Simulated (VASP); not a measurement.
# Bulk modulus, pressure derivative and a predicted pressure for hcp zirconium from the normalised-stress plot

## What is wanted

To turn a volume change measured by diffraction into a hydrostatic stress, a materials group needs the bulk modulus B₀ of α-zirconium and its pressure derivative B'. Six calculated pressures at scaled volumes of the hexagonal close-packed cell are available. This memo extracts both constants from them and predicts the pressure of a seventh run, withheld from the fit, at a smaller volume than any fitted.

## Model

The model is a static crystal whose energy depends on volume alone. Compression is measured by the Eulerian strain, positive when the volume V is below the zero-pressure volume V₀:

f = [(V₀/V)^(2/3) − 1]/2

The energy is expanded in f and cut after the cubic term, which is the one approximation in the form of the law:

E = E₀ + (9/2) B₀V₀ f² [1 + (B' − 4) f]

With P = −(dE/df)(df/dV) and df/dV = −(1 + 2f)^(5/2)/(3V₀), the pressure is

P = 3B₀ f (1 + 2f)^(5/2) [1 + (3/2)(B' − 4) f]

Dividing out the known factor leaves the normalised stress, a straight line in f:

F = P/[3f (1 + 2f)^(5/2)] = B₀ + (3/2) B₀(B' − 4) f

The intercept gives B₀ and the slope gives B'. A level line means B' = 4. If the rows bend away from a line, either the cubic cut is too short or V₀ is wrong.

## Working

The pressures are a third of the trace of the stress, from Kohn–Sham calculations with the r2SCAN functional. Starting structures of one or more of the runs came from the Crystallography Open Database.

| quantity | symbol | value | unit | origin |
| --- | --- | --- | --- | --- |
| volume an atom at the scale 0.98 | V(-) | 22.9537 | Å³ | computed [1] |
| pressure there (a third of the trace of the stress) | P(-) | 2.067 | GPa | computed [1] |
| volume an atom at the scale 1 | V_c | 23.4222 | Å³ | computed [1] |
| pressure there (a third of the trace of the stress) | P_c | 0.042 | GPa | computed [1] |
| volume an atom at the scale 1.02 | V(+) | 23.8906 | Å³ | computed [1] |
| pressure there (a third of the trace of the stress) | P(+) | −1.826 | GPa | computed [1] |
| volume an atom of the withheld run | V^* | 22.0168 | Å³ | from the cell |

[1] Computed: VASP 6.6.1, plane waves and PAW, Kohn-Sham DFT, r2SCAN.

**Zero-pressure volume.** A parabola through the three middle rows has the slope

D₁ = (P₊ − P₋)/(V₊ − V₋) = (−1.826 − 2.067)/(23.8906 − 22.9537) = −4.155 GPa/Å³

and the curvature

D₂ = 2[(P₊ − P_c)/(V₊ − V_c) − (P_c − P₋)/(V_c − V₋)]/(V₊ − V₋) = 0.714 GPa/Å⁶

Its zero lies at

V₀ = V_c − P_c/D₁ − D₂(P_c/D₁)²/(2D₁)

V₀ = 23.4222 + 0.01011 Å³ = 23.4323 Å³

The curvature term is too small to alter the last digit.

**Normalised stress.** For the most compressed fitted row, 100f = 1.394, and

F = 4.276/[3 × 0.01394 × (1 + 2 × 0.01394)^(5/2)] = 95.5 GPa

The other rows follow in the same way. The row at V_c is left out, because P and f both nearly vanish there and their ratio is poorly determined.

Runs in the fit, with the Eulerian strain and the normalised stress; u = 100f less its mean, w = F less its mean; the sums of the last two columns are S_xx and S_xy (computed: VASP 6.6.1, plane waves and PAW, Kohn-Sham DFT, r2SCAN):

| V (Å³ an atom) | P (GPa) | 100f | F (GPa) | u | w | u² | u·w |
| --- | --- | --- | --- | --- | --- | --- | --- |
| 22.4853 | 4.276 | 1.394 | 95.5 | 1.7384 | −1.96 | 3.0220 | −3.4073 |
| 22.9537 | 2.067 | 0.693 | 96.1 | 1.0374 | −1.36 | 1.0762 | −1.4109 |
| 23.8906 | −1.826 | −0.642 | 97.9 | −0.2976 | 0.44 | 0.0886 | −0.1309 |
| 24.3590 | −3.539 | −1.276 | 98.6 | −0.9316 | 1.14 | 0.8679 | −1.0620 |
| 24.8275 | −5.111 | −1.891 | 99.2 | −1.5466 | 1.74 | 2.3920 | −2.6911 |
| sum |  | −1.722 | 487.3 |  |  | 7.4467 | −8.7022 |
| mean |  | −0.3444 | 97.46 |  |  |  |  |

**Line.** With X = 100f, least squares gives the slope and intercept:

b = S_xy/S_xx = −8.7022/7.4467 = −1.17 GPa

B₀ = 97.46 − (−1.17) × (−0.3444) = 97.06 GPa

Since dF/df = 100b,

B' = 4 + 2 × 100 × (−1.17)/(3 × 97.06) = 3.20

Residuals of the line, F less (intercept + slope × 100f) (arithmetic):

| 100f | F | line | residual |
| --- | --- | --- | --- |
| 1.394 | 95.5 | 95.43 | 0.07 |
| 0.693 | 96.1 | 96.25 | −0.15 |
| −0.642 | 97.9 | 97.81 | 0.09 |
| −1.276 | 98.6 | 98.55 | 0.05 |
| −1.891 | 99.2 | 99.27 | −0.07 |

The residuals show no clear arc, so these rows do not call for another term. The root of their summed squares over n − 2 = 3 is s = 0.12 GPa.

**Prediction.** At the withheld volume V* = 22.0168 Å³,

X* = 100 × [(23.4323/22.0168)^(2/3) − 1]/2 = 2.121

The factor that turns F back into pressure is

c* = 3 × 0.02121 × (1 + 2 × 0.02121)^(5/2) = 0.07059

The full line then predicts

P* = 0.07059 × (97.06 − 1.17 × 2.121) = 6.676 GPa

Holding B' at 4, with the same intercept, gives instead

P*₂ = 0.07059 × 97.06 = 6.851 GPa

**Yardstick for the extrapolation.** The standard error of F at X* is

σ_pred = s√[1 + 1/5 + (X* − X̄)²/S_xx] = 0.12 × √[1 + 1/5 + 2.465²/7.4467] = 0.17 GPa

As a pressure this is

σ_P = 0.07059 × 0.17 = 0.012 GPa

The calculations are deterministic, so this measures misfit and numerical noise and is not a probability.

| quantity | by hand | reference | unit | hand value less reference |
| --- | --- | --- | --- | --- |
| pressure at the withheld volume, third-order line | 6.676 | 6.678 (a) | GPa | −0.0020 (−0.0 %) |
| pressure there, second order (B' = 4) | 6.851 | 6.678 (a) | GPa | +0.17 (+2.6 %) |
| bulk modulus, against a third-order fit to the total energies of all seven volumes | 97.06 | 96.71 (b) | GPa | +0.35 (+0.4 %) |
| pressure derivative, against that fit | 3.20 | 3.08 (b) | – | +0.12 (+3.9 %) |
| volume of zero pressure, against the minimum of that fit | 23.4323 | 23.498 (b) | Å³ | −0.066 (−0.3 %) |

(a) Full calculation of the withheld volume, by VASP 6.6.1, plane waves and PAW, Kohn-Sham DFT, r2SCAN.

(b) Full calculation: VASP 6.6.1, plane waves and PAW, Birch-Murnaghan fit, r2SCAN.

## The answer and its doubt

The plot gives B₀ = 97.06 GPa and B' = 3.20, and predicts 6.676 GPa at the withheld volume. The withheld run agrees within the yardstick. The level line misses by far more than the yardstick, so the slope is needed.

This success tests the form of the law, not the absolute pressure, because the withheld run shares any error common to all the stresses. The energy fit suggests that there is one: its minimum lies 0.066 Å³ above V₀, which at the slope D₁ corresponds to an offset of roughly 0.3 GPa.

An incomplete plane-wave basis would act in this direction. The stress theorem differentiates at a fixed set of waves; expanding the cell then coarsens the basis, raises the energy and makes the pressure too low. That argues for the sign but does not give the size. Smearing acts in the same direction, since the stress belongs to the free energy while the fit uses energies extrapolated to zero smearing. The free energies of the full calculations put its share at only about 0.05 GPa, so most of the offset has another source.

A constant offset would also raise B₀ by about B' times 0.3 GPa, or roughly 1 GPa, because the modulus is read at a smaller volume. The observed excess over the energy fit has this sign and is smaller. The pressure derivative lies 0.12 above that of the energy fit, a difference this comparison does not explain.

The energy-fit V₀ must not be put into the stress plot. It would shift f by about 0.001, against 0.007 at the inner rows, and bend the line into a hyperbola.

For use on real metal, the error of the functional is a further doubt, which a comparison within one functional cannot reveal. Thermal softening is also absent. The cell was scaled at fixed axial ratio, which can only make it stiffer. Symmetry fixes the atomic sites, so the axial ratio is the only internal freedom withheld, and its effect should be small. The full calculations show the stress along the c axis exceeding that in the plane by only about a tenth under uniform compression, and the modulus changes with the square of this imbalance.

## What would do better

- Repeating the stresses with a larger plane-wave basis would show how much of the offset comes from the basis.
- Relaxing the axial ratio at each volume would give the hydrostatic modulus.
- Adding the vibrational free energy would bring the result to working temperature.
- Diffraction under hydrostatic pressure, confined to the α phase, would test the functional.

## What the hit says about zirconium

Within this calculation, hcp zirconium stiffens smoothly up to the withheld compression, with no sign of an abrupt electronic change. It stiffens more slowly than a solid with B' = 4. The plot does not say why. A transfer of electrons from s to d states is one candidate, but the charges inside the atomic spheres do not settle it: s and d both rise on compression, partly because spheres of fixed size fill more of a smaller cell.

The smooth curve does not show that the phase is stable. Real zirconium transforms to the ω phase at pressures of this order, and a run confined to the hcp cell cannot reveal it. The predicted pressure therefore describes α-zirconium that may be only metastable.

Wall times in the study that this comes from, which may hold more runs than are used here (VASP, Zr, 2 atoms, cutoff 400 eV), all on 2 MPI ranks of AMD EPYC 7R43 (Zen 3), shared host:

| run | level | k-mesh | runs | wall time |
| --- | --- | --- | --- | --- |
| cell relaxation | r2SCAN | 9×9×5 | 1 | 2.6 min |
| SCF | r2SCAN | 9×9×5 | 9 | 69 s to 2.2 min each |
| SCF and bands | r2SCAN | 9×9×5 | 2 | 4.2 to 5.7 min each |
| SCF and DOS | r2SCAN | 14×14×8 | 1 | 6.4 min |
| SCF and bands | r2SCAN, spin-orbit | 8×8×4 | 1 | 29 min |
